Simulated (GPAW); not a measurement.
An input for GPAW 26.7.0 (GaAs (F-43m)):

```python
import json
import numpy as np
from gpaw.mpi import world
from gpaw.response.g0w0 import G0W0

gw = G0W0('full.gpw',
    filename='gw',
    kpts=[0],
    bands=(2, 6),
    ecut=125,
    nbands=143,
    integrate_gamma='WS',
    frequencies={'type': 'nonlinear', 'domega0': 0.025, 'omega2': 5.0},
    eta=0.3,
    nblocksmax=True)
gw.calculate()
res = {mode: {k: v for k, v in r.items() if k != 'sigma_eskwn'}
       for mode, r in gw.all_results.items()}

if world.rank == 0:
    with open('result.json', 'w') as f:
        json.dump(res, f, default=lambda x: x.tolist())
```

```sh
mpirun -n 4 gpaw python run.py
```

The stored states that it reads are on a 4×4×4 mesh. The structure is cubic, space group F-43m (No. 216). Conventional cell: a = 5.654 Å, b = 5.654 Å, c = 5.654 Å, α = 90.00°, β = 90.00°, γ = 90.00°. Nearest to Ga lie 4 As at 2.45 Å. As has 4 Ga at 2.45 Å nearest. Farther neighbours are not listed.

Q: How long will it take on 4 MPI ranks of Arm Neoverse V2, shared host, and how much memory?

It took 53 s; on shared hardware allow 26 s to 1.8 min. Peak host memory was 1.6 GiB.

The screening grows as filled bands × empty bands × pairs of k points, times the square of the screening basis for the matrix.

[Paths, hosts, dates, memory and timing lines, banners, echoed tables and standing remarks are left out of the program output.]

[Logs are printed without paths, hosts, clocks, repeated set-up lines and the standing remarks that a program may print on its own settings, such as how far it seeks lower states.]

[Runs of the session that timed out or met a known fault of the program may be left out.]

[Hosts, paths, dates, database ids (printed as entryN), source tags and the programs' standing remarks are cut or masked in the printed files.]
